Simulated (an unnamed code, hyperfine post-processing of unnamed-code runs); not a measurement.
# From spin density to shift: 7Li in LiMnP2O7

A spin-polarised calculation (DFT, PBEsol+U, plane-wave PAW, default files (PAW set soft_2), collinear spin, scalar-relativistic; the unnamed code) with all Mn moments parallel (S = 2 each) puts a spin density ρ↑ − ρ↓ of 0.003997 e/Å³, counted along the moments, at one Li nucleus (3 Mn through links of 120 to 125° (3)). Take g = 2, spin-only moments and Θ = 0 K (a pure Curie law); γ/2π of 7Li is 16.5483 MHz/T.

**Task.** Find the contact field, the hyperfine constant and the contact shift at 320 K and 380 K, supposing that the crystal is a paramagnet with these local moments at both.

1. A spin density ρ_s carries a moment density μB ρ_s, and the contact field is B_c = (2μ₀/3) μB ρ_s. For 1 e/Å³ that is 7.769 T, so B_c = 0.03105 T.

2. With H = A S·I summed over the ions, A = γB_c/(2πS) = 16.5483 × 0.03105 / 2 = 0.257 MHz.

3. In a field B0 the paramagnet reaches only a fraction of saturation, M/M_sat = g μB (S + 1) B0 / [3 k_B (T − Θ)]. At 320 K this is 4.1982e-03 per tesla, or 0.987 % at 2.35 T.

4. The shift is that fraction of B_c over B0, so B0 drops out: δ = 0.03105 × 4.1982e-03 × 10⁶ = 130 ppm at 320 K.

5. At 380 K it scales by (320 − Θ)/(380 − Θ) = 0.842, to 110 ppm.

6. The sign says that the spin at the nucleus is parallel to the Mn moments, as where half-filled orbitals delocalise onto the site. Over this level and the 2 others of the session's ladder with the same moment and an open gap (any hybrids aside), the field runs from 0.0263 to 0.0323 T. Spin flips in this cell gave a rough Θ of 33 K, not relied on, which would scale the first shift by 1.12. Orbital and pseudocontact parts are not included.

Run time: 54 s on 4 threads of Intel Xeon Platinum 8375C at 2.90GHz (Ice Lake), shared host (unnamed code, SCF and fields at the nuclei, PBEsol+U, spin-polarised, LiMnP2O7, 22 atoms, k-mesh 5×4×3, cutoff 420 eV).

[Hosts, paths, dates, database ids (printed as entryN), source tags and the programs' standing remarks are cut or masked in the printed files.]
